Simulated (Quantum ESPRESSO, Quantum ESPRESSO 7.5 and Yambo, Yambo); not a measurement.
# Mg2Ge (Fm-3m): G0W0 with Yambo, start to end

How does a plane-wave GW calculation on Mg2Ge (Fm-3m) run from the first input to the gap?

Main program and level: Quantum ESPRESSO 7.5 and Yambo 5.3.0; PBE and many-body steps on it, plane waves.

Most raw output is cut from this account.

The database entry behind the starting cell differs from later determinations by our own check (0.1 to 0.3 % short, probably kX units), so it need not match the best structure at ambient conditions.

## Step 1: The structure

It takes space group Fm-3m (No. 225, cubic). The conventional cell has a = 6.378 Å, b = 6.378 Å, c = 6.378 Å, α = 90.00°, β = 90.00°, γ = 90.00°. Nearest to Mg lie 4 Ge at 2.76 Å. Nearest to Ge lie 8 Mg at 2.76 Å. Farther neighbours are not listed.

The cell and positions come from the Crystallography Open Database and are kept as given unless a step says otherwise.

## Step 2: Ground state

This step: Quantum ESPRESSO 7.5; DFT, PBE, plane waves, norm-conserving pseudopotentials.

The ground-state density comes first.

Contents of pw.in:

```
&control
  calculation = 'scf'
  prefix = 'x'
  outdir = 'o'
  pseudo_dir = 'pseudo'
/
&system
  ibrav = 0
  nat = 3
  ntyp = 2
  ecutwfc = 116.0
  nbnd = 26
  force_symmorphic = .true.
/
&electrons
  conv_thr = 1e-10
  electron_maxstep = 80
  mixing_beta = 0.5
/
ATOMIC_SPECIES
  Mg 24.305 Mg.upf
  Ge 72.63 Ge.upf
CELL_PARAMETERS angstrom
  0.0000000000 3.1890000000 3.1890000000
  3.1890000000 0.0000000000 3.1890000000
  3.1890000000 3.1890000000 -0.0000000000
ATOMIC_POSITIONS crystal
  Mg 0.2500000000 0.2500000000 0.2500000000
  Mg 0.7500000000 0.7500000000 0.7500000000
  Ge 0.0000000000 0.0000000000 0.0000000000
K_POINTS automatic
  6 6 6 0 0 0
```

Run with:

```sh
$ OMP_NUM_THREADS=1 mpirun -n 4 pw.x -nk 4 -in pw.in > pw.out
```

It took 16 s on 4 MPI ranks of Arm Neoverse V1, shared host; peak memory 0.45 GiB; 66 s of CPU time.

Numbers from this step:

```yaml
total_energy: -10842.8234 eV
gap: 0.1347 eV
k_of_the_valence_top: 0, 0, 0
k_of_the_conduction_bottom: 0, -0.5, -0.5
least_direct_gap: 1.045 eV
```

The gap is indirect, with the least direct gap 0.91 eV higher.

## Step 3: Bands along the symmetry lines

Levels along a band path, at the cheap level, show where the edges lie and whether the meshes to come will hold them.

Contents of pw.in:

```
&control
  calculation = 'bands'
  prefix = 'x'
  outdir = 'o'
  pseudo_dir = 'pseudo'
/
&system
  ibrav = 0
  nat = 3
  ntyp = 2
  ecutwfc = 116.0
  nbnd = 27
  force_symmorphic = .true.
/
&electrons
  conv_thr = 1e-9
  electron_maxstep = 80
  diago_full_acc = .true.
  diago_thr_init = 5e-6
/
ATOMIC_SPECIES
  Mg 24.305 Mg.upf
  Ge 72.63 Ge.upf
CELL_PARAMETERS angstrom
  0.0000000000 3.1890000000 3.1890000000
  3.1890000000 0.0000000000 3.1890000000
  3.1890000000 3.1890000000 -0.0000000000
ATOMIC_POSITIONS crystal
  Mg 0.2500000000 0.2500000000 0.2500000000
  Mg 0.7500000000 0.7500000000 0.7500000000
  Ge 0.0000000000 0.0000000000 0.0000000000
K_POINTS crystal
  50
  0.00000000 0.00000000 0.00000000 1
  0.06250000 0.00000000 0.06250000 1
  0.12500000 0.00000000 0.12500000 1
  0.18750000 0.00000000 0.18750000 1
  0.25000000 0.00000000 0.25000000 1
  0.31250000 0.00000000 0.31250000 1
  0.37500000 0.00000000 0.37500000 1
  0.43750000 0.00000000 0.43750000 1
  0.50000000 0.00000000 0.50000000 1
  0.51562500 0.03125000 0.51562500 1
  0.53125000 0.06250000 0.53125000 1
  0.54687500 0.09375000 0.54687500 1
  0.56250000 0.12500000 0.56250000 1
  0.57812500 0.15625000 0.57812500 1
  0.59375000 0.18750000 0.59375000 1
  0.60937500 0.21875000 0.60937500 1
  0.62500000 0.25000000 0.62500000 1
  0.37500000 0.37500000 0.75000000 1
  0.32812500 0.32812500 0.65625000 1
  0.28125000 0.28125000 0.56250000 1
  0.23437500 0.23437500 0.46875000 1
  0.18750000 0.18750000 0.37500000 1
  0.14062500 0.14062500 0.28125000 1
  0.09375000 0.09375000 0.18750000 1
  0.04687500 0.04687500 0.09375000 1
  0.00000000 0.00000000 0.00000000 1
  0.06250000 0.06250000 0.06250000 1
  0.12500000 0.12500000 0.12500000 1
  0.18750000 0.18750000 0.18750000 1
  0.25000000 0.25000000 0.25000000 1
  0.31250000 0.31250000 0.31250000 1
  0.37500000 0.37500000 0.37500000 1
  0.43750000 0.43750000 0.43750000 1
  0.50000000 0.50000000 0.50000000 1
  0.50000000 0.46875000 0.53125000 1
  0.50000000 0.43750000 0.56250000 1
  0.50000000 0.40625000 0.59375000 1
  0.50000000 0.37500000 0.62500000 1
  0.50000000 0.34375000 0.65625000 1
  0.50000000 0.31250000 0.68750000 1
  0.50000000 0.28125000 0.71875000 1
  0.50000000 0.25000000 0.75000000 1
  0.50000000 0.21875000 0.71875000 1
  0.50000000 0.18750000 0.68750000 1
  0.50000000 0.15625000 0.65625000 1
  0.50000000 0.12500000 0.62500000 1
  0.50000000 0.09375000 0.59375000 1
  0.50000000 0.06250000 0.56250000 1
  0.50000000 0.03125000 0.53125000 1
  0.50000000 0.00000000 0.50000000 1
```

Run time: 12 s. Hardware: 4 MPI ranks; peak memory 0.35 GiB.

Numbers from this step:

* gap: 0.1347 eV
* k of the valence top: 0, 0, 0
* k of the conduction bottom: 0.5, 0, 0.5
* least direct gap: 1.045 eV

The gap is 0.135 eV, as in the run before at this level.

Electronic bands along the path, in eV, zero at the top of the highest filled band:

```
    point  band 18  band 19  band 20  band 21  band 22  band 23  band 24  band 25
        Γ    -9.77     0.00     0.00     0.00     1.05     2.81     2.81     2.81
  halfway    -9.10    -2.73    -1.30    -1.30     1.37     1.74     5.12     5.12
        X    -8.06    -4.55    -2.02    -2.02     0.13     0.54     7.92     7.92
  halfway    -8.05    -4.44    -2.67    -1.94     0.38     1.35     7.19     7.23
        U    -8.08    -4.11    -3.52    -1.69     0.70     3.13     6.06     6.10
jump to K    -8.08    -4.11    -3.52    -1.69     0.70     3.13     6.06     6.10
  halfway    -9.04    -3.17    -2.01    -0.40     2.28     3.61     3.67     3.70
        Γ    -9.77     0.00     0.00     0.00     1.05     2.81     2.81     2.81
  halfway    -9.27    -3.01    -0.45    -0.45     1.40     3.25     3.25     4.78
        L    -8.52    -4.87    -0.74    -0.74     1.01     2.75     2.75     4.84
  halfway    -8.30    -4.48    -2.61    -1.52     2.26     2.37     4.73     5.33
        W    -8.03    -3.69    -3.69    -2.72     2.78     3.73     3.78     3.78
  halfway    -8.04    -4.33    -2.73    -2.43     1.13     1.64     5.87     6.34
        X    -8.06    -4.55    -2.02    -2.02     0.13     0.54     7.92     7.92
```

## Step 4: Empty states on the mesh, 4×4×4 mesh, 116 bands

The sums over transitions need many empty states on a uniform mesh; this step solves for them.

Contents of pw.in:

```
&control
  calculation = 'nscf'
  prefix = 'x'
  outdir = 'o'
  pseudo_dir = 'pseudo'
/
&system
  ibrav = 0
  nat = 3
  ntyp = 2
  ecutwfc = 116.0
  nbnd = 116
  force_symmorphic = .true.
/
&electrons
  conv_thr = 1e-9
  electron_maxstep = 80
  diago_full_acc = .true.
  diago_thr_init = 5e-6
/
ATOMIC_SPECIES
  Mg 24.305 Mg.upf
  Ge 72.63 Ge.upf
CELL_PARAMETERS angstrom
  0.0000000000 3.1890000000 3.1890000000
  3.1890000000 0.0000000000 3.1890000000
  3.1890000000 3.1890000000 -0.0000000000
ATOMIC_POSITIONS crystal
  Mg 0.2500000000 0.2500000000 0.2500000000
  Mg 0.7500000000 0.7500000000 0.7500000000
  Ge 0.0000000000 0.0000000000 0.0000000000
K_POINTS automatic
  4 4 4 0 0 0
```

It took 16 s on 4 MPI ranks; peak memory 0.62 GiB; 65 s of CPU time.

This step gave:

```yaml
gap: 0.1347 eV
k_of_the_valence_top: 0, 0, 0
k_of_the_conduction_bottom: 0, -0.5, -0.5
least_direct_gap: 1.045 eV
k_points_computed: 8
lowest_point_of_the_top_converged_band_above_the_valence_top: 63.8229 eV
```

On this mesh the gap is 0.135 eV.

## Step 5: Conversion and set-up

This step: Yambo 5.3.0; conversion and set-up on PBE, plane waves, norm-conserving pseudopotentials.

The states are converted to the many-body program's format and the q mesh is built.

Run with:

```sh
$ (cd o/x.save; p2y > p2y.log; mv SAVE ../..); yambo > setup.log
```

## Step 6: Screening and self-energy, 4×4×4 mesh, 116 bands, screening to 149.7 eV

Now the one-shot GW correction: screening in the RPA, then the self-energy of the levels asked for.

This step: G0W0 on PBE, plane waves, norm-conserving pseudopotentials.

Contents of gw1.in:

```
HF_and_locXC
gw0
dyson
ppa
em1d
rim_cut
RandQpts= 1000000
RandGvec= 1 RL
EXXRLvcs= 116 Ry
VXCRLvcs= 464 Ry
Chimod= "HARTREE"
% BndsRnXp
 1 | 116 |
%
NGsBlkXp= 11 Ry
% LongDrXp
 1 | 1 | 1 |
%
% GbndRnge
 1 | 116 |
%
DysSolver= "n"
ExtendOut
PPAPntXp= 27.21138 eV
% QPkrange
 1 | 1 | 20 | 23 |
 7 | 7 | 20 | 23 |
%
```

Run with:

```sh
$ OMP_NUM_THREADS=1 mpirun -n 4 yambo -F gw1.in -J gw1 -C gw1 > gw1.log
```

Numbers from this step:

* G0W0 gap on the points computed: 0.4303 eV
* starting gap on the mesh: 0.1347 eV
* k of the valence top: 0, 0, 0
* k of the conduction bottom: 0, -0.5, -0.5
* least direct G0W0 gap on the computed points: 1.615 eV
* Z at the valence top: 0.7763
* Z at the conduction bottom: 0.7885

The gap on the mesh goes from 0.13 eV to 0.43 eV, a correction of +0.30 eV.

Limits: finite bands, cutoff and mesh; no spin-orbit coupling; coarse k mesh. v1 is the top filled band, c1 the lowest empty one. The levels before and after the correction (eV, zero at the valence-band top of each column):

```
           conduction bottom  valence top
Kohn-Sham               0.13         0.00
     G0W0               0.43         0.00
```

```
                         level  energy (eV)
Kohn-Sham              Γ v2-v1        0.000
Kohn-Sham                 Γ c1        1.045
Kohn-Sham                 Γ c2        2.810
Kohn-Sham  (0 -0.5 -0.5) v2-v1       -2.022
Kohn-Sham     (0 -0.5 -0.5) c1        0.135
Kohn-Sham     (0 -0.5 -0.5) c2        0.543
     G0W0              Γ v2-v1        0.000
     G0W0                 Γ c1        1.615
     G0W0                 Γ c2        3.334
     G0W0  (0 -0.5 -0.5) v2-v1       -2.125
     G0W0     (0 -0.5 -0.5) c1        0.430
     G0W0     (0 -0.5 -0.5) c2        0.959
```

## Step 7: Where the time went

Times are wall times on the hardware named with each run, good to a factor of about two.

```
                          step     time  memory (GiB)
                  ground state     16 s          0.45
bands along the symmetry lines     12 s          0.35
      empty states on the mesh     16 s          0.62
```

## Step 8: Summary of results

| Property | Result |
| --- | --- |
| PBE gap | 0.13 eV, indirect |
| G0W0 gap on the mesh | 0.43 eV |
| GW settings | 4×4×4 mesh, 116 bands, screening to 149.7 eV, Godby-Needs plasmon pole |
| known limits | not at the basis limit; no spin-orbit coupling; coarse k mesh |

In words: G0W0 moves the gap on the mesh from 0.13 eV to 0.43 eV (+0.30 eV), with Z of 0.78 and 0.79 at the edges. Only 2 of the mesh's irreducible points were corrected, so a valley elsewhere could overtake. The dearest step here is «screening and self-energy». Bands and cutoff are finite, so the gap is not at the basis limit. The miss can reach some tenths of an eV and take either sign; the mesh is an error of its own. In the G0W0 run levels were corrected at 2 k points alone, so a gap called «on the mesh» is the least over those, and an edge elsewhere would be missed. The 4×4×4 mesh is coarse for this cell, which bears on the long-range parts of exchange and screening. The many-body steps are scalar-relativistic: spin-orbit coupling is not in them.

[Paths, hosts, dates, memory and timing lines, banners, echoed tables and standing remarks are left out of the program output.]

[Logs are printed without paths, hosts, clocks, repeated set-up lines and the standing remarks that a program may print on its own settings, such as how far it seeks lower states.]

[Runs of the session that timed out or met a known fault of the program may be left out.]

[Hosts, paths, dates, database ids (printed as entryN), source tags and the programs' standing remarks are cut or masked in the printed files.]
